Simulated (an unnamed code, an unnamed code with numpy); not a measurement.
# LiF (Griceite): the band gap under zero-point and thermal motion, part 4 of 5

Aim: by how much do lattice vibrations shift the gap of LiF (Griceite) at 0 K and on heating?

unnamed code; DFT LDA, scalar-relativistic, plane waves, PAW.

So far. Step 11 (Displaced supercell, sign 1): The run ends at a pressure of -4.76 GPa. Step 12 (Thermal line, sign -1): The run ends at a pressure of -4.85 GPa.

## 14. Phonons, q mesh 4×4×4

This step: DFT LDA, scalar-relativistic, plane waves, PAW (unnamed code).

System of this step: LiF (Griceite). The structure is cubic, space group Fm-3m (No. 225). The conventional cell has a = 4.028 Å, b = 4.028 Å, c = 4.028 Å, α = 90.00°, β = 90.00°, γ = 90.00°. Li has 6 F at 2.01 Å nearest. Nearest to F lie 6 Li at 2.01 Å. Farther neighbours and most contacts between anions are not listed.

input.yaml

```yaml
crystal:
  lattice:
    - [0.0, 2.014, 2.014]
    - [2.014, 0.0, 2.014]
    - [2.014, 2.014, 0.0]
  atoms:
    - { symbol: Li, position: [0.0, 0.0, 0.0] }
    - { symbol: F, position: [0.5, 0.5, 0.5] }
kpoints:
  mp_grid: { grid: [12, 12, 12] }
hamiltonian:
  xc: lda
scf:
  occupations: { method: fixed }
output:
  eigenvalues: true
phonons:
  method: dfpt
  qmesh: [4, 4, 4]
  temperatures: { t_max: 1000, t_step: 50 }
  qpath:
    path:
      - [[0.0, 0.0, 0.0], [0.5, 0.0, 0.5], [0.625, 0.25, 0.625]]
      - [[0.375, 0.375, 0.75], [0.0, 0.0, 0.0], [0.5, 0.5, 0.5], [0.5, 0.25, 0.75], [0.5, 0.0, 0.5]]
    npoints: 10
```

The run is started by

```bash
$ dft run input.yaml --threads 4 --pin off --max-ram 16384MiB --backend cpu --events-out ev --progress --plain --runs-dir out
```

Numbers of over 12 decimals in the logs are rounded to 6 here.

The log of the run:

```text
[...]
Crystal: 2 atoms, lattice volume = 16.338 Å³
Basis set: ecut = 420 eV, 331 PW (Γ), exchange–correlation on 40×40×40 points (8 copies of the dense FFT grid, shifted against one another)
Bands: 9, of which v1, the nominal top of the filled ones, is band 5 counted from 1 (4 counted from 0)
Symmetry: 48 space group operations
k-points: 72 of 1728
[...]
optical modes at Γ + LO–TO along q̂ = [0.0000, 1.0000, 0.0000]:
      ω (cm⁻¹)  modes    IR ((D/Å)²/amu)
        259.34      2            10.0144
        616.27      1             5.0072
  optical modes at Γ + LO–TO along q̂ = [0.0000, 0.0000, 1.0000]:
      ω (cm⁻¹)  modes    IR ((D/Å)²/amu)
        259.34      2            10.0144
        616.27      1             5.0072
--- Phonons (arbitrary-q DFPT): 8 irreducible q on the 4×4×4 mesh ---
[...]
interpolated dispersion: 63 rows × 6 modes
[...]
[key lines of the parts left out:]
SCF converged after 7 iterations
Free energy (F): -998.666301 eV
Fermi energy:    0.582243 eV
```

The job ended after 23 s (4 threads of Intel Xeon 6975P-C (Granite Rapids), shared host; peak memory 0.91 GiB; 84 s of CPU time).

## 15. The crystal at rest, 128 atoms

System of this step: LiF (Griceite). The cell holds 128 atoms: 64 Li and 64 F. Its edges and angles: a = 11.393 Å, b = 11.393 Å, c = 11.393 Å, α = 60.0°, β = 60.0°, γ = 60.0°. It derives from LiF, repeated 4×4×4.

input.yaml

```yaml
crystal:
  lattice:
    - [0.0, 8.056, 8.056]
    - [8.056, 0.0, 8.056]
    - [8.056, 8.056, 0.0]
  atoms:
    - { symbol: Li, position: [0.0, 0.0, 0.0] }
    - { symbol: Li, position: [0.25, 0.0, 0.0] }
    - { symbol: Li, position: [0.5, 0.0, 0.0] }
    - { symbol: Li, position: [0.75, 0.0, 0.0] }
    - { symbol: Li, position: [0.0, 0.25, 0.0] }
    - { symbol: Li, position: [0.25, 0.25, 0.0] }
    - { symbol: Li, position: [0.5, 0.25, 0.0] }
    - { symbol: Li, position: [0.75, 0.25, 0.0] }
    - { symbol: Li, position: [0.0, 0.5, 0.0] }
    - { symbol: Li, position: [0.25, 0.5, 0.0] }
    - { symbol: Li, position: [0.5, 0.5, 0.0] }
    - { symbol: Li, position: [0.75, 0.5, 0.0] }
    - { symbol: Li, position: [0.0, 0.75, 0.0] }
    - { symbol: Li, position: [0.25, 0.75, 0.0] }
    - { symbol: Li, position: [0.5, 0.75, 0.0] }
    - { symbol: Li, position: [0.75, 0.75, 0.0] }
    - { symbol: Li, position: [0.0, 0.0, 0.25] }
    - { symbol: Li, position: [0.25, 0.0, 0.25] }
    - { symbol: Li, position: [0.5, 0.0, 0.25] }
    - { symbol: Li, position: [0.75, 0.0, 0.25] }
    - { symbol: Li, position: [0.0, 0.25, 0.25] }
    - { symbol: Li, position: [0.25, 0.25, 0.25] }
    - { symbol: Li, position: [0.5, 0.25, 0.25] }
    - { symbol: Li, position: [0.75, 0.25, 0.25] }
    - { symbol: Li, position: [0.0, 0.5, 0.25] }
    - { symbol: Li, position: [0.25, 0.5, 0.25] }
    - { symbol: Li, position: [0.5, 0.5, 0.25] }
    - { symbol: Li, position: [0.75, 0.5, 0.25] }
    - { symbol: Li, position: [0.0, 0.75, 0.25] }
    - { symbol: Li, position: [0.25, 0.75, 0.25] }
[... 92 atom lines left out ...]
    - { symbol: F, position: [0.625, 0.625, 0.875] }
    - { symbol: F, position: [0.875, 0.625, 0.875] }
    - { symbol: F, position: [0.125, 0.875, 0.875] }
    - { symbol: F, position: [0.375, 0.875, 0.875] }
    - { symbol: F, position: [0.625, 0.875, 0.875] }
    - { symbol: F, position: [0.875, 0.875, 0.875] }
kpoints:
  mp_grid: { grid: [2, 2, 2] }
hamiltonian:
  xc: lda
scf:
  occupations: { method: gaussian, width: 0.01 }
  n_extra_bands: 32
output:
  stress: true
  eigenvalues: true
  eigenstates:
    kpoints:
      - [0.0, 0.775346836, 0.224653164]
      - [0.775346836, 0.0, 0.224653164]
      - [0.775346836, 0.224653164, 0.0]
      - [0.0, 0.0, 0.0]
```

The log of the run:

```text
[...]
Crystal: 128 atoms, lattice volume = 1045.655 Å³
Basis set: ecut = 420 eV, 20395 PW (Γ)
Bands: 352, of which v1, the nominal top of the filled ones, is band 320 counted from 1 (319 counted from 0)
Symmetry: 3072 space group operations
[...]
k-points: 3 of 8
[...]
-0.000000      -6.462034      -0.000000
       -0.000000      -0.000000      -6.462034
  P = ⅓ Tr σ = -6.4620 GPa (-64.620 kbar)
--- Band table (eV) ---
  k-point 0: bands = [... 316 lower, 0.4628, 0.5808, 0.5808, 0.5808, 9.4241, 10.6335, 10.6335, 10.6335, ... 28 higher]
  k-point 1: bands = [... 316 lower, 0.5456, 0.5456, 0.5456, 0.5456, 9.8524, 9.8524, 10.8578, 10.8578, ... 28 higher]
  k-point 2: bands = [... 316 lower, 0.5695, 0.5695, 0.5695, 0.5695, 10.0495, 10.0495, 10.4613, 10.4613, ... 28 higher]
[key lines of the parts left out:]
SCF converged after 7 iterations
Free energy (F): -63914.633953 eV
Fermi energy:    5.002434 eV
```

Wall time 26 s (4 threads); peak memory 7.7 GiB.

The run ends at a pressure of -6.46 GPa.

## 16. The gap's renormalisation, supercell 4×4×4

This step: DFT LDA, scalar-relativistic, plane waves, PAW (unnamed code with numpy post-processing).

This step gave:

- atoms: 128
- zero point renormalisation: -554.7 meV
- Fröhlich term left out: -830.1 meV at 0 K: isotropic Froehlich term of the waves longer than the supercell, not in the shifts above

## 17. Another volume, V/V0 0.985

A slightly different volume, for the modes' and the gap's change with it.

This step: DFT LDA, scalar-relativistic, plane waves, PAW (unnamed code).

System of this step: LiF (Griceite). Symmetry: Fm-3m, No. 225, cubic system. The conventional cell has a = 4.008 Å, b = 4.008 Å, c = 4.008 Å, α = 90.00°, β = 90.00°, γ = 90.00°. Li has 6 F at 2.00 Å nearest. Nearest to F lie 6 Li at 2.00 Å. Farther neighbours and most contacts between anions are not listed.

input.yaml

```yaml
crystal:
  lattice:
    - [0.0, 2.0038792262, 2.0038792262]
    - [2.0038792262, 0.0, 2.0038792262]
    - [2.0038792262, 2.0038792262, 0.0]
  atoms:
    - { symbol: Li, position: [0.0, 0.0, 0.0] }
    - { symbol: F, position: [0.5, 0.5, 0.5] }
kpoints:
  mp_grid: { grid: [12, 12, 12] }
hamiltonian:
  xc: lda
scf:
  occupations: { method: fixed }
output:
  forces: true
  stress: true
  eigenvalues: true
  write_density: true
  write_potential: true
  elf: true
  volumetric_format: npy
```

The log of the run:

```text
[...]
Crystal: 2 atoms, lattice volume = 16.093 Å³
Basis set: ecut = 420 eV, 331 PW (Γ)
Bands: 9, of which v1, the nominal top of the filled ones, is band 5 counted from 1 (4 counted from 0)
Symmetry: 48 space group operations
[...]
k-points: 72 of 1728
[...]
SCF iter   1: F=—  HF=-998.696612 eV  |F-HF|=—  |Δ(HF+E_count)|=         —  Δρ=2.12e-2  dr2=4.95e-2  ethr=1.77e-3  ⟨swp⟩=3.9  Hψ=3487  notcnv=0  defer=127
[...]
SCF iter   6: F=-998.675486 eV  HF=-998.675486 eV  |F-HF|=2.71e-10  |Δ(HF+E_count)|=   1.33e-7  Δρ=1.87e-6  dr2=3.98e-10  ethr=1.00e-9  ⟨swp⟩=7.6  Hψ=3819  notcnv=0
SCF 1 converged in 6 iterations: F = -998.675486 eV  dr2 = 3.98e-10
[...]
SCF converged after 6 iterations
Free energy (F): -998.675486 eV
[...]
Internal energy: -998.675486 eV  (E = F + TS)
E sigma→0 (E₀):  -998.675486 eV
Fermi energy:    0.704901 eV
[...]
--- Stress (GPa, compression-positive) ---
       -5.548837       0.000000      -0.000000
       -0.000000      -5.548837       0.000000
        0.000000       0.000000      -5.548837
  P = ⅓ Tr σ = -5.5488 GPa (-55.488 kbar)
--- Band table (eV; the first three rows and the last of 72) ---
[...]
```

It took 0.26 s on 4 threads; peak memory 0.33 GiB.

This step gave:

```yaml
free_energy: -998.6755 eV
pressure: -5.549 GPa
energy_per_atom: -499.3377 eV
volume_per_atom: 8.047 Å³/atom
gap_on_the_ground_state_mesh: 8.979 eV
direct_gap_on_the_ground_state_mesh: 8.980 eV
```

Electrostatic potential energy in the ac plane of the conventional cell at fractional y = 0.000, with atoms of Li and F within 0.2 Å of it. With pseudopotentials it is smooth inside the atoms' cores, unlike the true potential.

Ten even steps from '0' (-40 eV) to '9' (7 eV), each cell a mean:
```
24799400169863
56899743599986
89999998999998
99999999999999
57999877899996
12799643589951
01598521379830
01698632479940
35999865689974
89999988999999
99999999999999
78999965799987
35899511279964
13798300159852
```
Columns run along a (4.0 Å; values clipped at the 3rd and 97th percentile), rows up along c (4.0 Å), edges of the conventional cell, whose origin can differ from the input's. Atoms in or near the plane, at fractional coordinates: Li at (0.00, 0.00), Li at (0.50, 0.50), F at (0.50, 0.00), F at (0.00, 0.50).

Valence density in the ac plane of the conventional cell at fractional y = 0.000, with atoms of Li and F within 0.2 Å of it. It is the smooth field of the valence electrons, not physical close to the nuclei.

Values in e/Å³, 14 rows by 14 columns, each cell a mean:
```
 5  2  0  0  1  3  8 10  5  2  0  0  1  4
 1  0  0  0  0  1  3  4  2  1  0  0  0  1
 0  0  0  0  0  0  1  1  1  0  0  0  0  0
 0  0  0  0  0  0  0  0  0  0  0  0  0  0
 2  1  1  0  0  0  0  0  0  0  0  0  1  2
 7  4  1  0  0  0  2  3  1  0  0  1  2  5
13  7  2  0  0  1  5  8  3  0  0  1  4 10
10  5  2  0  0  1  4  5  2  0  0  1  3  8
 4  2  1  0  0  0  1  1  0  0  0  0  1  3
 1  1  0  0  0  0  0  0  0  0  0  0  0  1
 0  0  0  0  0  0  0  0  0  0  0  0  0  0
 0  0  0  0  0  1  2  2  1  1  0  0  0  0
 3  1  0  0  1  2  5  7  4  1  0  0  0  2
 8  3  0  0  1  4 10 13  7  2  0  0  1  5
```
Columns run along a (4.0 Å), rows up along c (4.0 Å), edges of the conventional cell, whose origin can differ from the input's. Atoms in or near the plane, at fractional coordinates: Li at (0.00, 0.00), Li at (0.50, 0.50), F at (0.50, 0.00), F at (0.00, 0.50).

ELF in the ac plane of the conventional cell at fractional y = 0.000, with atoms of Li and F within 0.2 Å of it. It is the smooth field of the valence electrons, not physical close to the nuclei.

Ten even steps from '_' (0.32 × 1e-1) to '@' (9.90 × 1e-1), each cell a mean:
```
@@**__::**####**####==__::%%
--..__..++########**--____::
________::++******==..______
++==::____..::::..____..--==
####++::______..______==**##
######==__..**##==__..**####
++####++__--@@@@##..::**##**
**####==__::%%@@**__::**####
####**--____::--..__..++####
****==..______________::++**
::..____..--==++==::____..::
..______==**######++::______
##==__..**##########==__..**
@@##..::**##**++####++__--@@
```
Columns run along a (4.0 Å), rows up along c (4.0 Å), edges of the conventional cell, whose origin can differ from the input's. Atoms in or near the plane, at fractional coordinates: Li at (0.00, 0.00), Li at (0.50, 0.50), F at (0.50, 0.00), F at (0.00, 0.50).

## 18. Band edges at this volume, V/V0 0.985

input.yaml, the sections that differ from step 17:

```yaml
scf:
  occupations: { method: gaussian, width: 0.01 }
  n_extra_bands: 8
output:
  eigenvalues: true
  eigenstates: { kpoints: [[0.0, -0.056163291, 0.056163291], [0.0, 0.0, 0.0]] }
checkpoint:
  read: start.run
  write: ck
  compress: false
  write_wavefunctions: false
  write_every: 100000
# crystal, kpoints, hamiltonian: as in step 17
```

The log of the run:

```text
[...]
Crystal: 2 atoms, lattice volume = 16.093 Å³
Basis set: ecut = 420 eV, 331 PW (Γ)
Bands: 13, of which v1, the nominal top of the filled ones, is band 5 counted from 1 (4 counted from 0)
Symmetry: 48 space group operations
[...]
k-points: 72 of 1728
[...]
SCF iter   3: F=-998.675486 eV  HF=-998.675486 eV  |F-HF|=5.33e-11  |Δ(HF+E_count)|=  1.76e-10  Δρ=1.22e-6  dr2=6.07e-11  ethr=4.69e-12  ⟨swp⟩=1.0  Hψ=2413  notcnv=0
SCF 1 converged in 3 iterations: F = -998.675486 eV  dr2 = 6.07e-11
[...]
SCF converged after 3 iterations
Free energy (F): -998.675486 eV
[...]
Internal energy: -998.675486 eV  (E = F + TS)
E sigma→0 (E₀):  -998.675486 eV
Fermi energy:    5.194263 eV
[...]
--- Band table (eV; the first three rows and the last of 72) ---
  k-point 0: bands = [... 1 lower, -18.9178, 0.7035, 0.7035, 0.7035, 9.6836, 24.3497, 24.3497, 24.3497, ... 4 higher]
  k-point 1: bands = [... 1 lower, -18.8895, 0.4932, 0.6872, 0.6872, 9.8866, 22.1751, 23.3603, 23.3603, ... 4 higher]
  k-point 2: bands = [... 1 lower, -18.8108, -0.0473, 0.6421, 0.6421, 10.3749, 19.9467, 22.0925, 22.0925, ... 4 higher]
  k-point 71: bands = [... 1 lower, -18.1978, -1.4904, -1.4904, -0.1193, 15.4766, 15.4766, 17.8643, 19.8297, ... 4 higher]
```

Wall time 0.29 s (4 threads); peak memory 0.31 GiB.

From the run's Fermi level; bands 1 to 5 are filled. Levels at the listed points:

```
k1       k2      k3  band 3 (eV)  band 4 (eV)  band 5 (eV)  band 6 (eV)  band 7 (eV)  band 8 (eV)
 0  -0.0562  0.0562        -4.72       -4.559       -4.488        4.736        16.92        17.58
 0        0       0       -4.491       -4.491       -4.491        4.489        19.16        19.16
```

## 19. Phonons, q mesh 4×4×4, V/V0 0.985

input.yaml, the sections that differ from step 18:

```yaml
scf:
  occupations: { method: fixed }
output:
  eigenvalues: true
phonons:
  method: dfpt
  qmesh: [4, 4, 4]
  temperatures: { t_max: 1000, t_step: 50 }
  qpath:
    path:
      - [[0.0, 0.0, 0.0], [0.5, 0.0, 0.5], [0.625, 0.25, 0.625]]
      - [[0.375, 0.375, 0.75], [0.0, 0.0, 0.0], [0.5, 0.5, 0.5], [0.5, 0.25, 0.75], [0.5, 0.0, 0.5]]
    npoints: 10
# crystal, kpoints, hamiltonian: as in step 18
# checkpoint: removed
```

The log of the run:

```text
[...]
Crystal: 2 atoms, lattice volume = 16.093 Å³
Basis set: ecut = 420 eV, 331 PW (Γ), exchange–correlation on 40×40×40 points (8 copies of the dense FFT grid, shifted against one another)
Bands: 9, of which v1, the nominal top of the filled ones, is band 5 counted from 1 (4 counted from 0)
Symmetry: 48 space group operations
k-points: 72 of 1728
[...]
optical modes at Γ + LO–TO along q̂ = [0.0000, 1.0000, 0.0000]:
      ω (cm⁻¹)  modes    IR ((D/Å)²/amu)
        272.76      2             9.9835
        624.53      1             4.9918
  optical modes at Γ + LO–TO along q̂ = [0.0000, 0.0000, 1.0000]:
      ω (cm⁻¹)  modes    IR ((D/Å)²/amu)
        272.76      2             9.9835
        624.53      1             4.9918
--- Phonons (arbitrary-q DFPT): 8 irreducible q on the 4×4×4 mesh ---
[...]
interpolated dispersion: 63 rows × 6 modes
[...]
[key lines of the parts left out:]
SCF converged after 7 iterations
Free energy (F): -998.675487 eV
Fermi energy:    0.704874 eV
```

Run time: 30 s. Hardware: 4 threads; peak memory 0.91 GiB.

LO-TO term included. Phonon branches along the path, in cm⁻¹:

```
    point  branch 1  branch 2  branch 3  branch 4  branch 5  branch 6
        Γ         0         0         0       273       273       624
  halfway       175       175       232       291       291       544
        X       238       238       312       312       319       451
  halfway       236       257       308       316       338       442
        U       228       291       298       305       398       414
jump to K       228       291       298       305       398       414
  halfway       148       204       259       262       308       574
        Γ         0         0         0       273       273       624
  halfway       132       132       246       272       272       609
        L       196       196       264       264       364       585
  halfway       216       251       286       312       353       504
        W       255       292       292       351       383       383
  halfway       247       260       312       332       333       433
        X       238       238       312       312       319       451
```

The phonon branches as a text plot (rows in cm⁻¹):

```
    611 |***                      ************
    585 |   *                   **            *****
    559 |    **                *                   **
    533 |      *                                     *
    507 |       *            **                       *
    481 |        *          *                          *
    455 |         *****                                 *      **
    429 |              *** *                                 **
    403 |                 **                             * **
    377 |                *                              ****
    351 |               *   *                  ********* *****
    325 |           ****     ***              *        *      ***
    299 |    ***********************                **********
    273 |****   *       **  *****************************   **
    247 |           ****       **           *        **  ********
    221 |      * ***    *****    *                  *****
    195 |    ** *            ** *          *   ******
    169 |      *               * ***          *
    143 |   ***                 *         * **
    117 |   *                    ****    * *
     91 |  *                      ***     *
     65 | *                         **  **
     39 | *                          *  *
     13 |*                            **
         Γ           X  U|K            Γ         L        W     X
```

The highest branch reaches 624 cm⁻¹ on this path, at Γ. No branch goes imaginary on this path.

## 20. Another volume, V/V0 1.015

A slightly different volume, for the modes' and the gap's change with it.

input.yaml, the sections that differ from step 19:

```yaml
crystal:
  lattice:
    - [0.0, 2.0240200654, 2.0240200654]
    - [2.0240200654, 0.0, 2.0240200654]
    - [2.0240200654, 2.0240200654, 0.0]
  atoms:
    - { symbol: Li, position: [0.0, 0.0, 0.0] }
    - { symbol: F, position: [0.5, 0.5, 0.5] }
output:
  forces: true
  stress: true
  eigenvalues: true
# kpoints, hamiltonian, scf: as in step 19
# phonons: removed
```

The log of the run:

```text
[...]
Crystal: 2 atoms, lattice volume = 16.583 Å³
Basis set: ecut = 420 eV, 331 PW (Γ)
Bands: 9, of which v1, the nominal top of the filled ones, is band 5 counted from 1 (4 counted from 0)
Symmetry: 48 space group operations
[...]
k-points: 72 of 1728
[...]
Free energy (F): -998.655870 eV
[...]
Internal energy: -998.655870 eV  (E = F + TS)
E sigma→0 (E₀):  -998.655870 eV
Fermi energy:    0.463232 eV
[...]
--- Stress (GPa, compression-positive) ---
       -7.293761       0.000000      -0.000000
        0.000000      -7.293761       0.000000
       -0.000000       0.000000      -7.293761
  P = ⅓ Tr σ = -7.2938 GPa (-72.938 kbar)
--- Band table (eV; the first three rows and the last of 72) ---
[...]
[key lines of the parts left out:]
SCF converged after 6 iterations
```

Wall time 0.24 s (4 threads); peak memory 0.31 GiB; 0.56 s of CPU time.

This step gave:

- free energy: -998.6559 eV
- pressure: -7.294 GPa
- energy per atom: -499.3279 eV
- volume per atom: 8.292 Å³/atom
- gap on the ground-state mesh: 8.710 eV
- direct gap on the ground-state mesh: 8.711 eV

Between step 17 and this run (V/V0 1.015) the value for the gap on the ground-state mesh moves from 8.98 eV to 8.71 eV.

(Continued in part 5 of 5.)

[Launcher and loader lines and one remark on files are left out of these logs.]

[Logs are printed without paths, hosts, clocks, repeated set-up lines and the standing remarks that a program may print on its own settings, such as how far it seeks lower states.]

[Hosts, paths, dates, database ids (printed as entryN), source tags and the programs' standing remarks are cut or masked in the printed files.]
